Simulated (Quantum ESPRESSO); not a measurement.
# CaF2 (Fluorite): a worked LO-TO splitting

How high does the longitudinal optical mode of CaF2 (Fluorite) lie, given the transverse one, the Born charge and ε∞?

Program: Quantum ESPRESSO 7.5. Level of theory: DFT PBE, scalar-relativistic, plane waves, PseudoDojo norm-conserving pseudopotentials. Results are calculated unless marked as measured.

**1. The relaxed structure**

Symmetry: Fm-3m, No. 225, cubic system. The conventional cell has a = 5.504 Å, b = 5.504 Å, c = 5.504 Å, α = 90.00°, β = 90.00°, γ = 90.00°. Ca has 8 F at 2.38 Å nearest. Nearest to F lie 4 Ca at 2.38 Å. Farther neighbours and most contacts between anions are not listed.

This is the cell after its relaxation at this level of theory, not the database cell from which that began.

**2. What the response run gave**

A linear-response run on the relaxed cell, with the response to an electric field; only its zone-centre results are used. Cutoff 92 Ry, k mesh 8×8×8.

Log:

```text
[banners, grids, parts of the stress and lines that vanish by symmetry left out]
Program PHONON v.7.5
     Reading xml data from directory:

[...]
Exchange-correlation= PBE
                           (   1   4   3   4   0   0   0)
[...]
kinetic-energy cut-off    =      92.0000  Ry
     charge density cut-off    =     368.0000  Ry
     convergence threshold     =      1.0E-18
[...]
Exchange-correlation= PBE
                           (   1   4   3   4   0   0   0)
[...]
q = (   0.0000000   0.0000000   0.0000000 )
     49 Sym.Ops. (with q -> -q+G )
     G cutoff = 1008.3943  (  33487 G-vectors)     FFT grid: ( 45, 45, 45)
     number of k points=    29
[...]
Mode symmetry, O_h (m-3m)  point group:
[...]
Dielectric constant
[...]
End of electric fields calculation
          Dielectric constant in cartesian axis
          (       2.257552591       0.000000000       0.000000000 )
          (       0.000000000       2.257552591      -0.000000000 )
          (       0.000000000       0.000000000       2.257552591 )
          Effective charges (d Force / dE) in cartesian axis without acoustic sum rule applied (asr)
           atom    1  Ca    Mean Z*:        2.36520
      Ex  (        2.36520       -0.00000        0.00000 )
      Ey  (        0.00000        2.36520       -0.00000 )
      Ez  (        0.00000       -0.00000        2.36520 )
           atom    2  F     Mean Z*:       -1.18248
      Ex  (       -1.18248       -0.00000       -0.00000 )
      Ey  (       -0.00000       -1.18248        0.00000 )
      Ez  (       -0.00000        0.00000       -1.18248 )
           atom    3  F     Mean Z*:       -1.18248
      Ex  (       -1.18248       -0.00000       -0.00000 )
      Ey  (        0.00000       -1.18248        0.00000 )
      Ez  (       -0.00000        0.00000       -1.18248 )
          Effective charges Sum: Mean:        0.00025
[...]
Effective charges (d Force / dE) in cartesian axis with asr applied:
           atom    1  Ca    Mean Z*:        2.36512
[...]
atom    2  F     Mean Z*:       -1.18256
[...]
atom    3  F     Mean Z*:       -1.18256
[...]
Representation #   1 modes #   1   2   3
[...]
End of self-consistent calculation
     Convergence has been achieved
     Representation #   2 modes #   4   5   6
[...]
End of self-consistent calculation
     Convergence has been achieved
     Representation #   3 modes #   7   8   9
[...]
End of self-consistent calculation
     Convergence has been achieved
[...]
Dielectric constant in cartesian axis
          (       2.257552591       0.000000000       0.000000000 )
          (       0.000000000       2.257552591      -0.000000000 )
          (       0.000000000       0.000000000       2.257552591 )
          Effective charges (d Force / dE) in cartesian axis without acoustic sum rule applied (asr)
           atom    1  Ca    Mean Z*:        2.36520
      Ex  (        2.36520       -0.00000        0.00000 )
      Ey  (        0.00000        2.36520       -0.00000 )
      Ez  (        0.00000       -0.00000        2.36520 )
           atom    2  F     Mean Z*:       -1.18248
      Ex  (       -1.18248       -0.00000       -0.00000 )
      Ey  (       -0.00000       -1.18248        0.00000 )
      Ez  (       -0.00000        0.00000       -1.18248 )
           atom    3  F     Mean Z*:       -1.18248
      Ex  (       -1.18248       -0.00000       -0.00000 )
      Ey  (        0.00000       -1.18248        0.00000 )
      Ez  (       -0.00000        0.00000       -1.18248 )
          Effective charges Sum: Mean:        0.00025
[...]
Effective charges (d Force / dE) in cartesian axis with asr applied:
           atom    1  Ca    Mean Z*:        2.36512
[...]
atom    2  F     Mean Z*:       -1.18256
[...]
atom    3  F     Mean Z*:       -1.18256
[...]
q = (    0.000000000   0.000000000   0.000000000 )
[...]
freq (    1) =       0.160625 [THz] =       5.357862 [cm-1]
     freq (    2) =       0.160625 [THz] =       5.357862 [cm-1]
     freq (    3) =       0.160625 [THz] =       5.357862 [cm-1]
     freq (    4) =       6.875350 [THz] =     229.336993 [cm-1]
     freq (    5) =       6.875350 [THz] =     229.336993 [cm-1]
     freq (    6) =       6.875350 [THz] =     229.336993 [cm-1]
     freq (    7) =       9.189075 [THz] =     306.514558 [cm-1]
     freq (    8) =       9.189075 [THz] =     306.514558 [cm-1]
     freq (    9) =       9.189075 [THz] =     306.514558 [cm-1]
[...]
Mode symmetry, O_h (m-3m)  point group:
     freq (   1-   3) =          5.4  [cm-1]   --> T_1u G_15  G_4- I
     freq (   4-   6) =        229.3  [cm-1]   --> T_1u G_15  G_4- I
     freq (   7-   9) =        306.5  [cm-1]   --> T_2g G_25' G_5+ R

   JOB DONE.
```

```csv
quantity,value
cell volume Ω (Å³),41.683
mass of Ca (u),40.078
mass of F (u),18.998
"Born charge of Ca, raw (e)",2.365
"Born charge of F, raw (e)",-1.183
ε∞,2.258
ω(TO) after the sum rule (cm⁻¹),229.3
```

**3. The calculation**

The charges must sum to zero over the cell; taking off their mean, 0.000 e, leaves Z* = 2.365 e on Ca. In the polar mode Ca moves against the two F, so the reduced mass is μ = 40.08 × 38.00 / 78.07 = 19.505 u.

A longitudinal wave builds up a field that adds to the restoring force: ω(LO)² = ω(TO)² + 4π Z*² / (μ Ω ε∞), in Hartree atomic units. With μ = 35555 electron masses and Ω = 281.29 bohr³ the second term is 3.1133e-06 Ha², or 149964 cm⁻² (1 Ha = 219474.6 cm⁻¹).

So ω(LO) = √(52565 + 149964) = 450.0 cm⁻¹, and by the Lyddane-Sachs-Teller relation ε₀ = ε∞ (ω(LO)/ω(TO))² = 8.70.

**4. Check against the program**

The analysis program adds the same non-analytic term to the full matrix, here for q along (1 0 0).

Log:

```text
[banners, grids, parts of the stress and lines that vanish by symmetry left out]
[banner, memory and clock lines left out]
Program DYNMAT v.7.5

     Reading Dynamical Matrix from file g.dyn
     ...Force constants read
     ...epsilon and Z* read

     Polarizability (A^3 units)
     multiply by 0.704630 for Clausius-Mossotti correction
         4.171317    0.000000    0.000000
         0.000000    4.171317    0.000000
         0.000000   -0.000000    4.171317

     IR activities are in (D/A)^2/amu units

# mode   [cm-1]    [THz]      IR
    1     -0.00   -0.0000    0.0000
    2      0.00    0.0000    0.0000
[...]
8    306.46    9.1875    0.0000
    9    450.04   13.4917    6.6166

[end of the log left out, with the tail of the file of modes that dynmat.x writes under the same name]
```

ε₀ comes from the program's run without a direction of q.

```csv
quantity,by hand,program
ω(LO) (cm⁻¹),450.0,450.0
ε₀,8.70,8.70
```

**5. Results**

| Quantity | Value |
| --- | --- |
| TO mode | 229.3 cm⁻¹ |
| LO mode | 450.0 cm⁻¹ |
| static dielectric constant | 8.698 |

The LO mode of CaF2 (Fluorite) lies at 450 cm⁻¹, 221 cm⁻¹ above the TO mode; the formula meets the program within 0.1 cm⁻¹, as it must for a cubic crystal with one polar mode. ω(LO)² − ω(TO)² goes with Z*²/ε∞: an error of 5 % in ε∞ would move the LO mode by 8.0 cm⁻¹, and semilocal functionals tend to overestimate ε∞. These are harmonic values at zero temperature, at the volume of this functional, for the structure held cubic; stability elsewhere in the zone is no part of this calculation.

Measured cost of this study's runs, whether or not they are used above (PBE, CaF2, 3 atoms, k-mesh 8×8×8, cutoff 92 Ry), on shared hosts:

| program | run | hardware | runs | wall time |
| --- | --- | --- | --- | --- |
| Quantum ESPRESSO's pw.x | SCF | 4 MPI ranks of Intel Xeon 6975P-C (Granite Rapids) | 1 | 8.5 s |
| Quantum ESPRESSO's ph.x | phonons by linear response | 4 MPI ranks of Intel Xeon 6975P-C (Granite Rapids) | 1 | 2.6 min |
| Quantum ESPRESSO's dynmat.x | zone-centre modes, IR and Raman | 1 thread of Intel Xeon 6975P-C (Granite Rapids) | 2 | 0.58 to 0.59 s each |

Each time is that of one step. Some steps read the files of earlier runs, which need not all be listed here.

[Host names and launcher messages were left out of these logs when they were recorded.]

[Logs are printed without paths, hosts, clocks, repeated set-up lines and the standing remarks that a program may print on its own settings, such as how far it seeks lower states.]

[Hosts, paths, dates, database ids (printed as entryN), source tags and the programs' standing remarks are cut or masked in the printed files.]
